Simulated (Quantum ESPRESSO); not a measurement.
# FeBO3: parallel and opposed starts

Wanted: the moments of FeBO3 and the energy of each order that was tried.

Main program and level: Quantum ESPRESSO 7.5; LDA with U = 4.5 eV on Fe d (ortho-atomic projectors); plane waves with GBRV 1.5 LDA potentials, no spin-orbit coupling.

## (1) The starting structure

It takes space group R-3c (No. 167, trigonal). The conventional cell has a = 4.626 Å, b = 4.626 Å, c = 14.493 Å, α = 90.00°, β = 90.00°, γ = 120.00°. Nearest to Fe lie 6 O at 2.03 Å. B has 3 O at 1.38 Å nearest. O has 1 B at 1.38 Å and 2 Fe at 2.03 Å nearest. Farther neighbours and most contacts between anions are not listed.

The cell comes from the Crystallography Open Database.

## (2) Start 1: ferro ++

The signs are those of the starting moments on the seeded atoms, the atoms that are given a moment.

Contents of pw.in:

```
&CONTROL
  calculation = 'scf'
  prefix = 'pwscf'
  outdir = './tmp'
  pseudo_dir = './pseudo'
  disk_io = 'nowf'
/
&SYSTEM
  ibrav = 0
  nat = 10
  ntyp = 3
  ecutwfc = 40
  ecutrho = 280
  nbnd = 54
  occupations = 'smearing'
  smearing = 'fd'
  degauss = 0.00367493
  nspin = 2
  starting_magnetization(1) = 0.25
  starting_magnetization(2) = 0
  starting_magnetization(3) = 0
/
&ELECTRONS
  conv_thr = 2d-08
  electron_maxstep = 150
  mixing_beta = 0.3
/
ATOMIC_SPECIES
Fe     55.8450 fe_lda_v1.5.uspp.F.UPF
B      10.8100 b_lda_v1.4.uspp.F.UPF
O      15.9990 o_lda_v1.2.uspp.F.UPF
CELL_PARAMETERS angstrom
   2.3130000000    1.3354111726    4.8310000000
  -2.3130000000    1.3354111726    4.8310000000
   0.0000000000   -2.6708223453    4.8310000000
ATOMIC_POSITIONS crystal
Fe      0.0000000000    0.0000000000    0.0000000000
Fe      0.5000000000    0.5000000000    0.5000000000
B       0.2500000000    0.2500000000    0.2500000000
B       0.7500000000    0.7500000000    0.7500000000
O       0.5481000000    0.9519000000    0.2500000000
O       0.2500000000    0.5481000000    0.9519000000
O       0.9519000000    0.2500000000    0.5481000000
O       0.4519000000    0.0481000000    0.7500000000
O       0.7500000000    0.4519000000    0.0481000000
O       0.0481000000    0.7500000000    0.4519000000
K_POINTS automatic
6 6 6 0 0 0
HUBBARD {ortho-atomic}
U Fe-3d 4.5000
```

Launch:

```console
> OMP_NUM_THREADS=1 mpirun -n 4 pw.x -nk 4 -in pw.in > pw.out
```

The program printed:

```text
Program PWSCF v.7.5 starts

     Message from routine setup:
     using ibrav=0 with symmetry is DISCOURAGED, use correct ibrav instead

     K-points division:     npool     =       4
     Subspace diagonalization in iterative solution of the eigenvalue problem:

     G-vector sticks info
     --------------------
     sticks:   dense  smooth     PW     G-vecs:    dense   smooth      PW
     Sum        1845    1043    325                47815    20671    3555

     Using Slab Decomposition

     bravais-lattice index     =            0
     lattice parameter (alat)  =      10.4315  a.u.
     unit-cell volume          =     604.1928 (a.u.)^3
     number of atoms/cell      =           10
     number of atomic types    =            3
     number of electrons       =        74.00
     number of Kohn-Sham states=           54
     kinetic-energy cutoff     =      40.0000  Ry
     charge density cutoff     =     280.0000  Ry
     scf convergence threshold =      2.0E-08
     mixing beta               =       0.3000
     number of iterations used =            8  plain     mixing
     Exchange-correlation= SLA  PZ   NOGX NOGC
                           (   1   1   0   0   0   0   0)
     Hubbard projectors: ortho-atomic
     Hubbard parameters of DFT+U (Dudarev formulation) in eV:
     U(Fe-3d) =  4.5000

     Internal variables: lda_plus_u =T, lda_plus_u_kind = 0

     Internal variables: orbital_resolved =F, hub_pot_fix =F, apply_U = F

     celldm(1)=  10.431537  celldm(2)=   0.000000  celldm(3)=   0.000000
     celldm(4)=   0.000000  celldm(5)=   0.000000  celldm(6)=   0.000000

     crystal axes: (cart. coord. in units of alat)
               a(1) = (   0.419012   0.241917   0.875160 )
               a(2) = (  -0.419012   0.241917   0.875160 )
               a(3) = (   0.000000  -0.483833   0.875160 )

     reciprocal axes: (cart. coord. in units 2 pi/alat)
               b(1) = (  1.193284  0.688943  0.380883 )
               b(2) = ( -1.193284  0.688943  0.380883 )
               b(3) = (  0.000000 -1.377886  0.380883 )

     PseudoPot. # 1 for Fe read from file:
     fe_lda_v1.5.uspp.F.UPF
     Pseudo is Ultrasoft + core correction, Zval = 16.0
     Generated by new atomic code, or converted to UPF format
     Using radial grid of  861 points,  6 beta functions with:
                l(1) =   0
                l(2) =   0
                l(3) =   1
                l(4) =   1
                l(5) =   2
                l(6) =   2
     Q(r) pseudized with  8 coefficients,  rinner =    1.000   1.000   1.000
                                                       1.000   1.000

     PseudoPot. # 2 for B  read from file:
     b_lda_v1.4.uspp.F.UPF
     Pseudo is Ultrasoft + core correction, Zval =  3.0
     Generated by new atomic code, or converted to UPF format
     Using radial grid of  781 points,  4 beta functions with:
                l(1) =   0
                l(2) =   0
                l(3) =   1
                l(4) =   1
     Q(r) pseudized with  8 coefficients,  rinner =    1.100   1.100   1.100

     PseudoPot. # 3 for O  read from file:
     o_lda_v1.2.uspp.F.UPF
     Pseudo is Ultrasoft + core correction, Zval =  6.0
     Generated by new atomic code, or converted to UPF format
     Using radial grid of  737 points,  5 beta functions with:
                l(1) =   0
                l(2) =   0
                l(3) =   1
                l(4) =   1
                l(5) =   2
     Q(r) pseudized with  8 coefficients,  rinner =    0.900   0.900   0.900
                                                       0.900   0.900

     atomic species   valence    mass     pseudopotential
     Fe               16.00    55.84500     Fe( 1.00)
     B                 3.00    10.81000     B ( 1.00)
     O                 6.00    15.99900     O ( 1.00)

     Starting magnetic structure
     atomic species   magnetization
     Fe              0.250
     B               0.000
     O               0.000

     12 Sym. Ops., with inversion, found ( 6 have fractional translation)

   Cartesian axes

     site n.     atom                  positions (alat units)
         1        Fe     tau(   1) = (   0.0000000   0.0000000   0.0000000  )
         2        Fe     tau(   2) = (   0.0000000  -0.0000000   1.3127404  )
         3        B      tau(   3) = (   0.0000000  -0.0000000   0.6563702  )
         4        B      tau(   4) = (  -0.0000000  -0.0000000   1.9691107  )
         5        O      tau(   5) = (  -0.1691969   0.2419165   1.5315305  )
         6        O      tau(   6) = (  -0.1249074  -0.2674871   1.5315305  )
         7        O      tau(   7) = (   0.2941043   0.0255706   1.5315305  )
         8        O      tau(   8) = (   0.1691969  -0.2419165   1.0939504  )
         9        O      tau(   9) = (   0.1249074   0.2674871   1.0939504  )
        10        O      tau(  10) = (  -0.2941043  -0.0255706   1.0939504  )

     number of k points=    32  Fermi-Dirac smearing, width (Ry)=  0.0037
                       cart. coord. in units 2pi/alat
        k(    1) = (   0.0000000   0.0000000   0.0000000), wk =   0.0046296
        k(    2) = (   0.0000000  -0.2296476   0.0634804), wk =   0.0277778
        k(    3) = (   0.0000000  -0.4592952   0.1269609), wk =   0.0277778
        k(    4) = (   0.0000000   0.6889428  -0.1904413), wk =   0.0138889
        k(    5) = (  -0.1988807  -0.1148238   0.1269609), wk =   0.0277778
        [... 27 further k-points ...]

     Dense  grid:    47815 G-vectors     FFT dimensions: (  60,  60,  60)

     Smooth grid:    20671 G-vectors     FFT dimensions: (  48,  48,  48)

     Check: negative core charge=   -0.000027
     Generating pointlists ...
     new r_m :   0.1516 (alat units)  1.5811 (a.u.) for type    1
     new r_m :   0.1030 (alat units)  1.0750 (a.u.) for type    2
     new r_m :   0.1030 (alat units)  1.0750 (a.u.) for type    3

     Initial potential from superposition of free atoms

     starting charge      71.9995, renormalised to      74.0000

     STARTING HUBBARD OCCUPATIONS:

     =================== HUBBARD OCCUPATIONS ===================
     ------------------------ ATOM    1 ------------------------
     Tr[ns(  1)] (up, down, total) =   5.00000  0.00000  5.00000
     Atomic magnetic moment for atom   1 =   5.00000
     [... lines left out ...]
     ------------------------ ATOM    2 ------------------------
     Tr[ns(  2)] (up, down, total) =   5.00000  0.00000  5.00000
     Atomic magnetic moment for atom   2 =   5.00000
     [... lines left out ...]
     Number of occupied Hubbard levels =   10.0000

     Atomic wfc used for Hubbard projectors are orthogonalized

     Starting wfcs are   58 randomized atomic wfcs

     Self-consistent Calculation

     iteration #  1     ecut=    40.00 Ry     beta= 0.30
     Davidson diagonalization with overlap
     ethr =  1.00E-02,  avg # of iterations =  3.8

     =================== HUBBARD OCCUPATIONS ===================
     ------------------------ ATOM    1 ------------------------
     Tr[ns(  1)] (up, down, total) =   4.96219  0.26156  5.22375
     Atomic magnetic moment for atom   1 =   4.70063
     [... lines left out ...]
     ------------------------ ATOM    2 ------------------------
     Tr[ns(  2)] (up, down, total) =   4.96219  0.26156  5.22375
     Atomic magnetic moment for atom   2 =   4.70063
     [... lines left out ...]
     Number of occupied Hubbard levels =   10.4475

     total energy              =    -706.99226739 Ry
     estimated scf accuracy    <       1.63814082 Ry

     total magnetization       =    10.00 Bohr mag/cell
     absolute magnetization    =    10.00 Bohr mag/cell

     iteration #  2     ecut=    40.00 Ry     beta= 0.30
     Davidson diagonalization with overlap
     ethr =  2.21E-03,  avg # of iterations =  1.5

     total energy              =    -707.28222207 Ry
     estimated scf accuracy    <       0.13104097 Ry

     total magnetization       =    10.00 Bohr mag/cell
     absolute magnetization    =    10.00 Bohr mag/cell

     iteration #  3     ecut=    40.00 Ry     beta= 0.30
     Davidson diagonalization with overlap
     ethr =  1.77E-04,  avg # of iterations =  3.3

     total energy              =    -707.29683519 Ry
     estimated scf accuracy    <       0.05712118 Ry

     total magnetization       =    10.00 Bohr mag/cell
     absolute magnetization    =    10.00 Bohr mag/cell

     [... further iterations left out ...]

     iteration #  9     ecut=    40.00 Ry     beta= 0.30
     Davidson diagonalization with overlap
     ethr =  1.76E-08,  avg # of iterations =  2.0

     total energy              =    -707.29982588 Ry
     estimated scf accuracy    <       0.00000293 Ry

     total magnetization       =    10.00 Bohr mag/cell
     absolute magnetization    =    10.00 Bohr mag/cell

     iteration # 10     ecut=    40.00 Ry     beta= 0.30
     Davidson diagonalization with overlap
     ethr =  3.96E-09,  avg # of iterations =  1.5

     total energy              =    -707.29982625 Ry
     estimated scf accuracy    <       0.00000008 Ry

     total magnetization       =    10.00 Bohr mag/cell
     absolute magnetization    =    10.00 Bohr mag/cell

     iteration # 11     ecut=    40.00 Ry     beta= 0.30
     Davidson diagonalization with overlap
     ethr =  1.02E-10,  avg # of iterations =  2.0

     total energy              =    -707.29982629 Ry
     estimated scf accuracy    <       0.00000005 Ry

     total magnetization       =    10.00 Bohr mag/cell
     absolute magnetization    =    10.00 Bohr mag/cell

     iteration # 12     ecut=    40.00 Ry     beta= 0.30
     Davidson diagonalization with overlap
     ethr =  6.33E-11,  avg # of iterations =  1.3

     Magnetic moment per site  (integrated on atomic sphere of radius R)
     atom   1 (R=0.152)  charge= 13.0161  magn=  4.0369
     atom   2 (R=0.152)  charge= 13.0161  magn=  4.0369
     atom   3 (R=0.103)  charge=  0.7647  magn=  0.0106
     atom   4 (R=0.103)  charge=  0.7647  magn=  0.0106
     atom   5 (R=0.103)  charge=  3.6608  magn=  0.1411
     atom   6 (R=0.103)  charge=  3.6608  magn=  0.1411
     atom   7 (R=0.103)  charge=  3.6608  magn=  0.1411
     atom   8 (R=0.103)  charge=  3.6608  magn=  0.1411
     atom   9 (R=0.103)  charge=  3.6608  magn=  0.1411
     atom  10 (R=0.103)  charge=  3.6608  magn=  0.1411

     End of self-consistent calculation

     =================== HUBBARD OCCUPATIONS ===================
     ------------------------ ATOM    1 ------------------------
     Tr[ns(  1)] (up, down, total) =   4.98610  0.65975  5.64585
     Atomic magnetic moment for atom   1 =   4.32635
     [... lines left out ...]
     ------------------------ ATOM    2 ------------------------
     Tr[ns(  2)] (up, down, total) =   4.98610  0.65975  5.64585
     Atomic magnetic moment for atom   2 =   4.32635
     [... lines left out ...]
     Number of occupied Hubbard levels =   11.2917

     [... lines left out ...]
     the Fermi energy is     9.0123 ev

!    total energy              =    -707.29982631 Ry
     estimated scf accuracy    <          1.2E-09 Ry
     smearing contrib. (-TS)   =      -0.00000001 Ry
     internal energy E=F+TS    =    -707.29982630 Ry

     The total energy is F=E-TS. E is the sum of the following terms:
     one-electron contribution =    -374.38818137 Ry
     hartree contribution      =     223.36513180 Ry
     xc contribution           =    -106.98337313 Ry
     ewald contribution        =    -449.47652747 Ry
     Hubbard energy            =       0.18312386 Ry

     total magnetization       =    10.00 Bohr mag/cell
     absolute magnetization    =    10.00 Bohr mag/cell

     convergence has been achieved in  12 iterations

=------------------------------------------------------------------------------=
   JOB DONE.
=------------------------------------------------------------------------------=
```

It took 68 s on 4 MPI ranks of Arm Neoverse V2, shared host; peak memory 0.67 GiB; 4.5 min of CPU time.

Spin moment in the atom's sphere by atom:

```tsv
atom	spin moment in the atom's sphere (μB)
Fe1	4.04
Fe2	4.04
B3	0.01
B4	0.01
O5	0.14
O6	0.14
O7	0.14
O8	0.14
O9	0.14
O10	0.14
```

This step gave:

```
smearing term TS       : 9.03e-8 eV
magnetization          : 10 μB
absolute magnetization : 10.00 μB
final state            : ferromagnetic
```

Spin density in the ac plane of the conventional cell at fractional y = 0.333, with atoms of Fe and B and O within 0.2 Å of it.

Ten even steps from '0' (0.00 × 1e0 e/Å³) to '9' (6.96 × 1e0 e/Å³), each cell a mean:
```
00000000000000
00000000000000
00000000000000
00000000495100
00000000363000
00000000000000
00000000000000
00000000000000
00000000000000
00000000000000
00000000000000
00000000000000
00000000000000
00000000000000
00000000000000
00000000495100
00000000363000
00000000000000
00000000000000
00000000000000
00000000000000
00000000000000
00000000000000
00000000000000
```
Columns run along a (4.6 Å), rows up along c (14.5 Å), edges of the conventional cell, whose origin can differ from the input's. Atoms in or near the plane, at fractional coordinates: Fe at (0.67, 0.83), Fe at (0.67, 0.33), B at (0.67, 0.08), B at (0.67, 0.58), O at (0.96, 0.08), O at (0.00, 0.75), O at (0.04, 0.42), O at (0.37, 0.58), O at (0.33, 0.92), O at (0.30, 0.25).

Valence density in the ac plane of the conventional cell at fractional y = 0.333, with atoms of Fe and B and O within 0.2 Å of it. It is the smooth field of the valence electrons, not physical close to the nuclei.

Values in e/Å³, 24 rows by 14 columns, each cell a mean:
```
 0  0  0  1  1  1  0  0  0  0  0  0  0  0
 0  0  1  3  6  4  1  0  0  0  0  0  0  0
 0  0  1  2  4  3  1  1  1  1  1  0  0  0
 0  0  0  0  0  0  0  2 12 20 14  2  0  0
 1  1  0  0  0  0  0  1  8 14  9  2  1  1
 6  4  1  0  0  0  0  0  0  0  0  0  1  4
 4  3  1  0  0  0  0  0  0  0  0  0  1  3
 0  0  0  0  0  0  0  0  0  0  0  0  0  0
 0  0  0  0  1  1  1  0  0  0  0  0  0  0
 0  0  0  1  4  6  4  2  1  1  1  1  0  0
 0  0  0  1  3  4  3  1  1  0  1  0  0  0
 0  0  0  0  0  0  0  0  0  0  0  0  0  0
 1  1  0  0  0  0  0  0  0  0  0  0  0  1
 6  4  1  0  0  0  0  0  0  0  0  0  1  4
 4  3  1  0  0  0  0  0  1  1  1  1  1  3
 0  0  0  0  0  0  0  2 12 20 14  2  0  0
 0  0  0  1  1  1  1  1  8 14  9  2  0  0
 0  0  1  3  6  4  1  0  0  0  0  0  0  0
 0  0  1  2  4  3  1  0  0  0  0  0  0  0
 0  0  0  0  0  0  0  0  0  0  0  0  0  0
 1  0  0  0  0  0  0  0  0  0  0  0  1  1
 5  2  0  0  0  0  0  0  1  1  1  1  3  6
 4  1  0  0  0  0  0  0  1  0  1  1  2  4
 0  0  0  0  0  0  0  0  0  0  0  0  0  0
```
Columns run along a (4.6 Å), rows up along c (14.5 Å), edges of the conventional cell, whose origin can differ from the input's. Atoms in or near the plane, at fractional coordinates: Fe at (0.67, 0.83), Fe at (0.67, 0.33), B at (0.67, 0.08), B at (0.67, 0.58), O at (0.96, 0.08), O at (0.00, 0.75), O at (0.04, 0.42), O at (0.37, 0.58), O at (0.33, 0.92), O at (0.30, 0.25).

[end of part 1 of 2]

[Logs and program files are shortened in this print: banners, set-up blocks, solver, clock and traceback lines can be left out without a mark of their own.]

[Logs are printed without paths, hosts, clocks, repeated set-up lines and the standing remarks that a program may print on its own settings, such as how far it seeks lower states.]

[Hosts, paths, dates, database ids (printed as entryN), source tags and the programs' standing remarks are cut or masked in the printed files.]

[Where a cell is said to come from a database of computed structures, the database is the Materials Project.]
